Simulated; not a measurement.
# V_Cl in SrClF (P4/nmm), charge 0

Wanted: the geometry of V_Cl at charge 0 in SrClF (P4/nmm), and the states that it brings. We take a cell of 24 host atoms with 1 Cl taken out.

Program: an electronic-structure code. Level of theory: plane-wave PAW DFT, PBEsol; relaxation and single points of a defect supercell. Results are calculated unless marked as measured.

Report form: the programs' logs are mostly left out.

## (1) Set-up

The cell holds 23 atoms: 8 Sr, 7 Cl and 8 F. Its edges and angles: a = 9.010 Å, b = 9.010 Å, c = 9.010 Å, α = 126.1°, β = 126.1°, γ = 79.8°. It derives from SrClF (space group P4/nmm). Nearest the centre at fractional (0.822, 0.572, 0.750): Sr7 at 3.06 Å, Sr4 at 3.08 Å, Sr2 at 3.08 Å, Sr3 at 3.08 Å, Sr1 at 3.08 Å, F19 at 3.20 Å, F21 at 3.20 Å, F17 at 3.20 Å.

Known beforehand: the electronic dielectric constant, (3.01, 3.01, 2.95), and the static one, (8.94, 8.94, 8.62), from a response run on this crystal (DFPT, PBEsol) at that run's own cell.

The cell's shortest repeat is 8.2 Å.

The run is spin-polarised, with the moment locked to 1 μB.

## (2) Relaxing the atoms, PBEsol

Each atom starts 0.05 Å or so off its site in a random direction: a symmetric start keeps its symmetry, and would miss off-centre moves and Jahn–Teller distortions. Forces are taken at the zone centre alone. The electron count is odd, so at least one spin is unpaired; this run locks the moment at 1 μB.

File q0_M1.relax/input.yaml:

```yaml
crystal:
  lattice:
    - [-4.08544465, 4.08544465, 6.91312049]
    - [4.08544465, -4.08544465, 6.91312049]
    - [4.08544465, 4.08544465, -6.91312049]
  atoms:
    - { symbol: Sr, position: [0.14934499, 0.39934499, 0.75] }
    - { symbol: Sr, position: [0.14934499, 0.89934499, 0.25] }
    - { symbol: Sr, position: [0.64934499, 0.39934499, 0.25] }
    - { symbol: Sr, position: [0.64934499, 0.89934499, 0.75] }
    - { symbol: Sr, position: [0.10065501, 0.35065501, 0.25] }
    - { symbol: Sr, position: [0.10065501, 0.85065501, 0.75] }
    - { symbol: Sr, position: [0.60065501, 0.35065501, 0.75] }
    - { symbol: Sr, position: [0.60065501, 0.85065501, 0.25] }
    - { symbol: Cl, position: [0.32180771, 0.07180771, 0.75] }
    - { symbol: Cl, position: [0.32180771, 0.57180771, 0.25] }
    - { symbol: Cl, position: [0.82180771, 0.07180771, 0.25] }
    - { symbol: Cl, position: [0.82180771, 0.57180771, 0.75] }
    - { symbol: Cl, position: [0.42819229, 0.17819229, 0.25] }
    - { symbol: Cl, position: [0.42819229, 0.67819229, 0.75] }
    - { symbol: Cl, position: [0.92819229, 0.17819229, 0.75] }
    - { symbol: Cl, position: [0.92819229, 0.67819229, 0.25] }
    - { symbol: F, position: [0.25, 0.25, 0.5] }
    - { symbol: F, position: [0.25, 0.75, 0.0] }
    - { symbol: F, position: [0.75, 0.25, 0.0] }
    - { symbol: F, position: [0.75, 0.75, 0.5] }
    - { symbol: F, position: [0.0, 0.0, 0.0] }
    - { symbol: F, position: [0.0, 0.5, 0.5] }
    - { symbol: F, position: [0.5, 0.0, 0.5] }
    - { symbol: F, position: [0.5, 0.5, 0.0] }
  supercell: [1, 1, 1]
  defects: [{ vacancy: 11 }]
basis:
  ecutwfc: 420
  xc_grid: 2
hamiltonian:
  xc: pbesol
  pseudopotentials: { kind: paw, paw: { folder: soft_1 }, xc_functional: pbe }
kpoints:
  mp_grid: { grid: [1, 1, 1] }
magnetization:
  spin_polarized: true
  initial_magnetization: 1
  spin_locking: { lock_magnetization: hard }
scf:
  occupations: { method: fixed }
  max_iter: 60
output:
  forces: true
  charged_corrections: { epsilon: [3.01, 3.01, 2.95], static_epsilon: [8.94, 8.94, 8.62] }
relax:
  f_tol: 0.01
  max_steps: 80
  random_displacement: { amplitude: 0.05, seed: 9441 }
checkpoint:
  write: "../q0_M1.relax.run"
  compress: false
  write_wavefunctions: true
  write_every: 100000
```

The run is started by

```sh
> dft run input.yaml --threads 4 --pin off --max-ram 15073MiB --backend cpu --events-out ev --progress --plain --runs-dir out
```

It took 10 s on 4 threads of Arm Neoverse V2, shared host; peak memory 0.71 GiB; 40 s of CPU time.

The steps of the relaxation:

```csv
step,energy less that of the first step (eV),largest force component (eV/Å)
1,0.0000,0.3510
2,-0.0677,0.3867
3,-0.1325,0.0106
4,-0.1325,0.0106
5,-0.1326,0.0020
```

The atoms that moved most (Å, from the sites as typed, ahead of the random displacement, the mean shift of all atoms taken out):

| atom | dx | dy | dz | length |
| --- | --- | --- | --- | --- |
| Cl12 | 0.024 | 0.025 | 0.018 | 0.039 |
| Cl14 | 0.024 | -0.025 | 0.018 | 0.039 |
| Cl13 | -0.024 | 0.024 | 0.018 | 0.039 |
| Cl15 | -0.024 | -0.024 | 0.018 | 0.039 |
| F21 | 0.021 | 0.000 | -0.020 | 0.029 |
| F17 | 0.000 | -0.021 | -0.020 | 0.029 |
| F19 | 0.000 | 0.021 | -0.020 | 0.029 |
| F20 | -0.021 | 0.000 | -0.020 | 0.029 |

Final coordinates:

```xyz
23
Lattice="-4.0854 4.0854 6.9131 4.0854 -4.0854 6.9131 4.0854 4.0854 -6.9131" Properties=species:S:1:pos:R:3 pbc="T T T"
Sr    4.0714    2.0586   -1.3944
Sr    4.0910   -2.0269    5.5187
Sr   -0.0141    2.0389    5.5187
Sr    4.0911    2.0390    5.5187
Sr    2.0385    0.0061    1.3962
Sr    6.1239    0.0061    1.3836
Sr    2.0385    4.0915    1.4019
Sr    2.0385    0.0060    8.3093
Cl    2.0388    4.0917   -2.4893
Cl    2.0383    0.0060    4.4437
Cl   -2.0472    4.0915    4.4438
Cl    0.0202    2.0736    2.4806
Cl    4.0568    2.0730    2.4806
Cl    0.0202    6.1095    2.4806
Cl   -0.0285    2.0246    9.3936
F     2.0385    2.0430    0.0053
F     2.0385   -2.0575    6.8913
F    -2.0469    2.0546    6.9185
F     2.0385    2.0695    6.8913
F    -0.0249    0.0061   -0.0216
F     4.1020    0.0060   -0.0219
F    -0.0101    4.0915    0.0052
F     0.0016    0.0060    6.9185
```

The largest force component ends at 0.0020 eV/Å, within the tolerance of 0.01 eV/Å. The energy fell by 0.13 eV, counted from the randomly displaced start.

The atoms nearest to the centre after the run:

```
atom  distance (Å)
 Sr7         3.048
 Sr4         3.087
 Sr3         3.092
 Sr2         3.095
 Sr1         3.100
 F19         3.167
 F20         3.168
 F21         3.173
 F17         3.174
```

## (3) Levels and charges at this geometry

The relaxed structure is kept and the sampling changed to a 2×2×2 shifted mesh. This run also reports how far each state near the gap is spread, and the spin density at the nuclei.

The sampling is now a 2×2×2 shifted mesh.

File q0_M1.point/input.yaml:

```yaml
crystal:
  checkpoint: "../q0_M1.relax.run"
  host: checkpoint
basis:
  ecutwfc: 420
  xc_grid: 2
hamiltonian:
  xc: pbesol
  pseudopotentials: { kind: paw, paw: { folder: soft_1 }, xc_functional: pbe }
kpoints:
  mp_grid: { grid: [2, 2, 2], shift: [0.5, 0.5, 0.5] }
magnetization:
  spin_polarized: true
  initial_magnetization: 1
  spin_locking: { lock_magnetization: hard }
scf:
  occupations: { method: fermi_dirac, width: 0.01 }
  max_iter: 60
output:
  forces: true
  eigenvalues: true
  charged_corrections:
    epsilon: [3.01, 3.01, 2.95]
    static_epsilon: [8.94, 8.94, 8.62]
    defect_position: [0.821808, 0.571808, 0.75]
  eigenstates: { localisation: true }
  populations: true
  efg: {}
checkpoint:
  read: "../q0_M1.relax.run"
  write: "../q0_M1.point.run"
  compress: false
  write_wavefunctions: false
  write_every: 100000
```

Wall time 26 s (4 threads); peak memory 1.4 GiB; 100 s of CPU time.

Under PBEsol at a 2×2×2 shifted mesh the largest force component on this structure is 0.08 eV/Å.

From eigenstates.tsv, first k-point; energies on the run's zero. The participation number counts the atoms that a state is spread over, of 23; bands count from 0.

```csv
spin,band,energy (eV),occupation,participation,largest share on,share
down,86,4.000,1.00,7.7,Cl11,0.18
down,87,4.107,1.00,7.7,Cl9,0.24
down,88,4.112,1.00,6.4,Cl10,0.23
down,89,4.114,1.00,6.1,Cl10,0.24
down,90,4.131,1.00,6.3,Cl10,0.31
down,91,4.131,1.00,6.3,Cl11,0.31
down,92,10.108,0.00,12.8,Sr7,0.13
down,93,11.471,0.00,12.9,Sr2,0.12
down,94,11.471,0.00,12.9,Sr1,0.12
down,95,11.778,0.00,13.2,Sr7,0.18
down,96,11.955,0.00,16.9,Sr7,0.11
up,87,4.101,1.00,7.7,Cl9,0.25
up,88,4.106,1.00,6.2,Cl10,0.24
up,89,4.108,1.00,6.4,Cl10,0.23
up,90,4.126,1.00,6.2,Cl10,0.31
up,91,4.126,1.00,6.2,Cl11,0.31
up,92,9.012,1.00,12.3,Sr7,0.13
up,93,11.025,0.00,11.4,Sr2,0.14
up,94,11.025,0.00,11.4,Sr1,0.14
up,95,11.524,0.00,11.2,Sr7,0.22
up,96,11.932,0.00,16.2,Sr7,0.12
up,97,11.954,0.00,17.1,Sr8,0.13
```

Under PBEsol at the first k-point of a 2×2×2 shifted mesh, the highest filled state is spin up, spread over 12 of 23 atoms, and the lowest empty one, 1.10 eV above it, is spin down, spread over 13 of 23 atoms.

Valence electrons by atom (Löwdin), nearest atoms first, with the excess over far atoms of the same element, which can also hold differences between inequivalent host sites (the log counts sites from 0):

```
atom  distance from the centre (Å)  electrons  excess
 Sr7                          3.05      8.387   0.062
 Sr4                          3.09      8.376   0.050
 Sr3                          3.09      8.376   0.050
 Sr2                          3.09      8.376   0.050
 Sr1                          3.10      8.376   0.050
 F19                          3.17      7.774  -0.001
 F20                          3.17      7.774  -0.001
 F21                          3.17      7.774  -0.001
```

The atoms' spheres hold 0.15 of the 1 μB, none over 0.02 μB.

Contact couplings A = (2/3) μ0 ge μB gN μN ρs / (2S h), for each element's most abundant magnetic isotope:

| atom | isotope | distance from the centre (Å) | contact spin density (e/Å³) | A (MHz) |
| --- | --- | --- | --- | --- |
| F17 | 19F | 3.17 | 0.112 | 69.7 |
| F19 | 19F | 3.17 | 0.112 | 69.7 |
| F21 | 19F | 3.17 | 0.112 | 69.6 |
| F20 | 19F | 3.17 | 0.112 | 69.6 |
| Sr2 | 87Sr | 3.09 | 0.952 | -27.4 |
| Sr4 | 87Sr | 3.09 | 0.952 | -27.4 |
| Sr1 | 87Sr | 3.10 | 0.952 | -27.4 |
| Sr3 | 87Sr | 3.09 | 0.952 | -27.4 |
| Sr7 | 87Sr | 3.05 | 0.708 | -20.4 |
| F22 | 19F | 4.90 | 0.0295 | 18.4 |

## (4) Single point

The energy is taken again at a 2×2×2 shifted mesh, on the same structure.

q0_M1.s4/input.yaml, as its differences from q0_M1.point/input.yaml of step 3:

```diff
@@ -18,2 +18,3 @@
   max_iter: 60
+  eigensolver: { kind: davidson }
 output:
@@ -25,8 +26,4 @@
     defect_position: [0.821808, 0.571808, 0.75]
-  eigenstates: { localisation: true }
-  populations: true
-  efg: {}
 checkpoint:
-  read: "../q0_M1.relax.run"
-  write: "../q0_M1.point.run"
+  write: "../q0_M1.s4.run"
   compress: false
```

Elapsed: 30 s, on 4 threads; peak memory 1.4 GiB.

Under PBEsol at a 2×2×2 shifted mesh the largest force component on this structure is 0.08 eV/Å. Filled and empty levels lie 0.72 eV apart.

The atoms' spheres hold 0.15 of the 1 μB, none over 0.02 μB.

## (5) Single point

q0_M1.s5/input.yaml, as its differences from q0_M1.s4/input.yaml of step 4:

```diff
@@ -18,3 +18,3 @@
   max_iter: 60
-  eigensolver: { kind: davidson }
+  mixing: { algorithm: broyden }
 output:
@@ -27,3 +27,3 @@
 checkpoint:
-  write: "../q0_M1.s4.run"
+  write: "../q0_M1.s5.run"
   compress: false
```

Run time: 25 s. Hardware: 4 threads; peak memory 1.4 GiB; 98 s of CPU time.

Under PBEsol at a 2×2×2 shifted mesh the largest force component on this structure is 0.08 eV/Å. Filled and empty levels lie 0.72 eV apart.

The atoms' spheres hold 0.15 of the 1 μB, none over 0.02 μB.

## (6) A series in threads

q0_M1.s0/input.yaml, as its differences from q0_M1.s5/input.yaml of step 5:

```diff
@@ -18,3 +18,2 @@
   max_iter: 60
-  mixing: { algorithm: broyden }
 output:
@@ -27,3 +26,3 @@
 checkpoint:
-  write: "../q0_M1.s5.run"
+  write: "../q0_M1.s0.run"
   compress: false
```

Single points on the same structure, on Arm Neoverse V2, shared host:

| setting | threads | energy less the last (eV) | largest force (eV/Å) | SCF cycles | time | peak memory (GiB) |
| --- | --- | --- | --- | --- | --- | --- |
| 1 | 1 | 0.0000 | 0.082 | 11 | 92 s | 1.0 |
| 2 | 2 | 0.0000 | 0.082 | 11 | 47 s | 1.1 |
| 4 | 4 | 0.0000 | 0.082 | 11 | 24 s | 1.4 |
| 8 | 4 | 0.0000 | 0.082 | 11 | 24 s | 1.4 |

From the caveats of place-levels on the PBEsol run of this state at a 2×2×2 shifted mesh, each cut to its opening words:

- charge 0 (1 μB): its alignment with the host at atomic sites is doubtful: the cell is too small to show whether the defect's potential has decayed: take a larger one

## (7) Summary of results

```yaml
charge: 0
total_moment: 1.00 μB, locked in the input
energy_gained_in_the_first_finished_relaxation_of_this_state_as_set_up: 0.13 eV, from the randomly displaced start
largest_displacement_from_the_ideal_sites: 0.04 Å
atoms_nearest_to_the_centre: Sr 3.05, Sr 3.09, Sr 3.09, Sr 3.09, Sr 3.10, F 3.17, F 3.17, F 3.17, F 3.17 Å
highest_filled_state_at_the_first_k_point: spin up, spread over 12 of 23 atoms
lowest_empty_state_at_the_first_k_point: 1.10 eV above it, spin down, spread over 13 of 23 atoms
largest_contact_hyperfine_coupling: 70 MHz (19F, F17)
```

What this shows: At charge 0 the cell relaxes by 0.13 eV from its start (a figure that depends in part on that start) in its first finished relaxation; after the last one (PBEsol) atoms stand up to 0.04 Å from the ideal sites; at the first k-point the highest filled state is spread over 12 of 23 atoms and the lowest empty one lies 1.10 eV above it. place-levels (PBEsol) holds charge 0 at 1 μB, and puts (+1/0) at 4.45 eV and (0/−1) at 5.63 eV above the valence top, with a gap of 5.71 eV. The energy fell by 0.133 eV from the randomly displaced start; against the sites as typed, Cl12 ends farthest off, by 0.04 Å, once the mean shift is taken out. What this leaves open: the images are only 8.2 Å apart; PBEsol makes the gap too small and tends to spread out bound carriers.

[Logs are printed without paths, hosts, clocks, repeated set-up lines and the standing remarks that a program may print on its own settings, such as how far it seeks lower states.]

[Hosts, paths, dates, database ids (printed as entryN), source tags and the programs' standing remarks are cut or masked in the printed files.]

[A defect's name tells the site on which it was built; relaxed atoms can leave that site.]

[For some hosts the program warned that the k-mesh of the response run may be too coarse for force constants and the static dielectric constant; such warnings are not shown here.]
